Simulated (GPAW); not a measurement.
# Quasiparticle gap of corundum-type Ga₂O₃ from the self-energy at its two band edges

## Problem

The rhombohedral, corundum-type phase of gallium oxide can be grown on sapphire and is studied for power devices and deep-ultraviolet detectors. Both uses depend on its band gap, which the PBE functional makes too small. A G₀W₀ calculation replaces the exchange-correlation potential by a self-energy $\Sigma$, but a plasmon-pole model simplifies the frequency dependence of the screening.

The data below belong to the highest valence state and the lowest conduction state on the k-point mesh. They lie at different k-points, so the gap is indirect. The starting structure came from the Materials Project.

| quantity | symbol | value | unit | origin |
| --- | --- | --- | --- | --- |
| origin of the cell | $\text{cell}$ | relaxed in the database | – | structure |
| k-point mesh of the calculation | $\mathbf{k}$ | 4×4×4 | – | setting of the run |
| bands in the sums | $N_b$ | 207 | – | setting of the run |
| cutoff of the screening | $E^\chi$ | 96.0 | eV | setting of the run |
| frequency treatment | $\omega$ | Godby-Needs plasmon pole | – | setting of the run |
| k-point of the valence-band top (fractional) | $\mathbf{k}_v$ | (0.25, 0, 0) | – | computed [1] |
| Kohn-Sham level, valence-band top | $\varepsilon_v$ | 5.623 | eV | computed [1] |
| exchange self-energy, valence-band top | $\Sigma^x_v$ | −26.861 | eV | computed [1] |
| correlation self-energy at the Kohn-Sham level, valence-band top | $\Sigma^c_v$ | 4.597 | eV | computed [1] |
| exchange-correlation potential, valence-band top | $V^{xc}_v$ | −21.507 | eV | computed [1] |
| renormalisation factor, valence-band top | $Z_v$ | 0.785 | – | computed [1] |
| k-point of the conduction-band bottom (fractional) | $\mathbf{k}_c$ | (0, 0, 0) | – | computed [1] |
| Kohn-Sham level, conduction-band bottom | $\varepsilon_c$ | 8.469 | eV | computed [1] |
| exchange self-energy, conduction-band bottom | $\Sigma^x_c$ | −13.546 | eV | computed [1] |
| correlation self-energy at the Kohn-Sham level, conduction-band bottom | $\Sigma^c_c$ | −2.849 | eV | computed [1] |
| exchange-correlation potential, conduction-band bottom | $V^{xc}_c$ | −17.974 | eV | computed [1] |
| renormalisation factor, conduction-band bottom | $Z_c$ | 0.841 | – | computed [1] |
| gap on the mesh from a smaller basis (73 bands, screening cutoff 48 eV), to show the drift | $E_g^{small}$ | 4.744 | eV | computed [1] |

[1] Computed: GPAW 26.7.0, G0W0 on PBE, plane waves, PAW.

(a) Derive the linearised quasiparticle energy and show why its renormalisation factor lies between zero and one at a band edge.

(b) Find the quasiparticle gap on the mesh.

(c) Determine what bare exchange, screening and renormalisation each do to the gap.

(d) Judge the plasmon-pole result against a full-frequency calculation, and state how the correction is carried to a dense band structure.

## From the quasiparticle equation to a linear shift

Let $h$ contain the kinetic energy, the ionic potential and the Hartree potential. The quasiparticle and Kohn-Sham equations are

$$h\psi(\mathbf r)+\int\Sigma(\mathbf r,\mathbf r';E)\,\psi(\mathbf r')\,d^3r'=E\psi(\mathbf r),\qquad (h+V^{xc})\varphi=\varepsilon\varphi .$$

The first approximation is to replace $\psi$ by the normalised Kohn-Sham orbital $\varphi$. Projecting both equations on $\varphi$ and subtracting gives

$$E=\varepsilon+\langle\varphi|\Sigma(E)-V^{xc}|\varphi\rangle .$$

The second approximation is a linear expansion, $\Sigma(E)\approx\Sigma(\varepsilon)+(E-\varepsilon)\Sigma'$, where the symbols now denote real diagonal matrix elements. Collecting the terms in $E-\varepsilon$ gives

$$E=\varepsilon+Z\Delta,\qquad \Delta=\Sigma^x+\Sigma^c-V^{xc},\qquad Z=\frac{1}{1-\Sigma'} .$$

## The frequency integral and the sign of the slope

With frequencies written as energies, the G₀W₀ self-energy is

$$\Sigma(\omega)=\frac{i}{2\pi}\int d\omega'\,e^{i\omega'0^+}G_0(\omega+\omega')\,W_0(\omega').$$

Here $G_0$ is a sum over orbitals $m$ of $\varphi_m(\mathbf r)\varphi_m^*(\mathbf r')/(\omega-\varepsilon_m+i\eta s_m)$, with $s_m=+1$ for empty and $-1$ for occupied states. The screened interaction is the bare Coulomb interaction $v$ plus a sum over charge excitations of energy $\Omega_s>0$ and real potential $w_s$:

$$W_0=v+\sum_s w_s(\mathbf r)w_s(\mathbf r')\left[\frac{1}{\omega-\Omega_s+i\eta}-\frac{1}{\omega+\Omega_s-i\eta}\right].$$

Closing the contour in the upper half-plane, the bare term picks up only the poles of occupied orbitals:

$$\Sigma^x_n=-\sum_m^{\rm occ}\iint\varphi_n^*(\mathbf r)\varphi_m(\mathbf r)\,v(\mathbf r-\mathbf r')\,\varphi_m^*(\mathbf r')\varphi_n(\mathbf r')\,d^3r\,d^3r'.$$

In the remaining part, a product whose poles lie on the same side of the axis integrates to zero. One residue survives for each $m$ and $s$:

$$\Sigma^c_n(\omega)=\sum_{m,s}\frac{|\langle n|w_s|m\rangle|^2}{\omega-\varepsilon_m-s_m\Omega_s},\qquad
\Sigma'_n=-\sum_{m,s}\frac{|\langle n|w_s|m\rangle|^2}{(\varepsilon_n-\varepsilon_m-s_m\Omega_s)^2}.$$

At either band edge no denominator is smaller in size than the lowest $\Omega_s$. The slope is therefore finite and negative, and $0<Z<1$.

The Godby-Needs model replaces the many excitations by one pole for each pair of plane waves. With $B=\epsilon^{-1}-\delta$ for that pair,

$$B(\omega)=\frac{2R\tilde\omega}{\omega^2-\tilde\omega^2},\qquad
\tilde\omega=\omega_0\sqrt{\frac{B(i\omega_0)}{B(0)-B(i\omega_0)}},\qquad R=-\tfrac12\tilde\omega B(0).$$

These parameters reproduce $B$ at zero and at one imaginary frequency $i\omega_0$.

## The two edges and the gap

The Kohn-Sham gap on the mesh is

$$E_g^{KS}=\varepsilon_c-\varepsilon_v=8.469-5.623=2.846\ \text{eV}.$$

The zero of the potential cancels in this difference. The unrenormalised corrections are

$$\Delta_v=-26.861+4.597+21.507=-0.757\ \text{eV},$$

$$\Delta_c=-13.546-2.849+17.974=1.579\ \text{eV}.$$

The valence edge moves down and the conduction edge up. The gap opens by

$$\delta E_g=Z_c\Delta_c-Z_v\Delta_v=0.841\times1.579+0.785\times0.757=1.922\ \text{eV},$$

which gives

$$E_g^{GW}=2.846+1.922=4.768\ \text{eV}.$$

## Exchange, screening and renormalisation

If $\Sigma^c$ is dropped, the self-energy has no energy dependence and $Z=1$. The first-order gap with bare exchange is then

$$E_g^x=2.846+(-13.546+17.974)-(-26.861+21.507)=12.63\ \text{eV}.$$

This is not a self-consistent Hartree-Fock gap, because the orbitals remain those of PBE. The correlation term raises the valence edge and lowers the conduction edge, closing the gap by $4.597+2.849=7.446$ eV before renormalisation. The share of the exchange opening left at the end is

$$f=\frac{\delta E_g}{E_g^x-E_g^{KS}}=\frac{1.922}{12.63-2.846}=0.196 .$$

The slope at the valence edge follows from its renormalisation factor:

$$\Sigma'_v=1-\frac1{Z_v}=1-\frac1{0.785}=-0.274 .$$

Setting both factors to one would give

$$E_g^{Z=1}=2.846+1.579+0.757=5.182\ \text{eV},$$

so renormalisation lowers the gap by 0.414 eV.

The quadratic term neglected in the expansion is smaller than the linear one by about the shift divided by a typical denominator. For a shift of about 1 eV and a denominator of roughly 20 eV, this is a few hundredths of a linear term that is itself a few tenths of an eV. The neglected term is thus of order 0.01 eV.

Enlarging the band sum and the screening cutoff together raised the gap from 4.744 to 4.768 eV, by about 0.02 eV. This small step is no measure of the remaining error: an extrapolation from still larger bases puts the gap roughly 0.4 eV higher.

## Plasmon pole against full frequency

| quantity | this estimate | held against | unit | estimate less reference |
| --- | --- | --- | --- | --- |
| gap on the mesh, against the same calculation with full frequency dependence | 4.768 | 4.776 (a) | eV | −0.0080 |

(a) Full calculation, as in [1].

The plasmon-pole gap is 8 meV below the full-frequency one. This is a third of the change between the two basis settings, and far less than the distance to the basis limit. The two calculations share their basis, so neither of these is an error bar on their difference, but both show that 8 meV has no practical weight in the gap itself. The two treatments agree.

The derivation makes this agreement plausible: at the band edges the denominators never vanish, so $\Sigma^c$ averages over the excitation spectrum instead of resolving it. The full-frequency calculation shows that the plasmon pole places both edges slightly too high, by about 0.01 eV or less, so the errors are small at each edge and partly cancel in the gap. For deeper valence states a denominator can vanish, and a single pole is then a poor guide to level positions and lifetimes. Low-lying interband structure can also spoil the model.

The reference is a computation with the same PBE orbitals, mesh and atomic data sets. It does not test these choices. The data sets keep the gallium d shell in the frozen core and were not built for high empty states. The dependence on the PBE starting point can amount to several tenths of an eV in oxides, far more than the difference between the two frequency treatments.

## Carrying the shift to a dense band structure

If the correction varies little with k within each band edge, the mesh result acts as a scissors shift:

$$E_g^{\rm dense}\approx E_g^{KS,\rm dense}+\delta E_g .$$

On a dense band path the valence-band maximum falls between the mesh points, and the Kohn-Sham gap is about 0.04 eV smaller than on the mesh. With the same shift, the quasiparticle gap falls by as much, to about 4.7 eV. A calculation on a finer mesh, in the smaller basis, tests the assumption: the Kohn-Sham gap falls by about 0.05 eV and the quasiparticle gap by about 0.07 eV. The shift is therefore constant only to within a few hundredths of an eV.

## Rule of thumb

Near the gap of a wide-gap oxide with an $s$-like conduction edge and an oxygen $p$ valence edge, the G₀W₀ opening is about four fifths of $\Delta_c-\Delta_v$. Here an error of 0.05 in a common $Z$ would change the gap by about 0.1 eV. One crystal supports the rule but does not establish its range, and it should not be carried over to deep levels or to edges made of localised $d$ states.

Measured cost of this study's runs, whether or not they are used above (GPAW, PBE, Ga2O3, 10 atoms, cutoff 600 eV), all on 4 MPI ranks of Intel Xeon Platinum 8488C (Sapphire Rapids), shared host:

| run | k-mesh | bands | screening cutoff | frequencies | wall time |
| --- | --- | --- | --- | --- | --- |
| SCF | 6×6×6 | – | – | – | 51 s |
| bands | – | – | – | – | 36 s |
| states at fixed density | 4×4×4 | 455 | – | – | 2.3 min |
| G0W0 | 4×4×4 | 73 | 48 eV | plasmon pole | 2 min |
| G0W0 | 4×4×4 | 207 | 96 eV | plasmon pole | 7.1 min |
| G0W0 | 4×4×4 | – | 160 eV | plasmon pole | 35 min |
| G0W0 | 4×4×4 | 207 | 96 eV | full frequency | 8.9 min |
| states at fixed density | 6×6×6 | 83 | – | – | 68 s |
| G0W0 | 6×6×6 | 73 | 48 eV | plasmon pole | 16 min |

Each time is that of one step. Some steps read the files of earlier runs, which need not all be listed here.
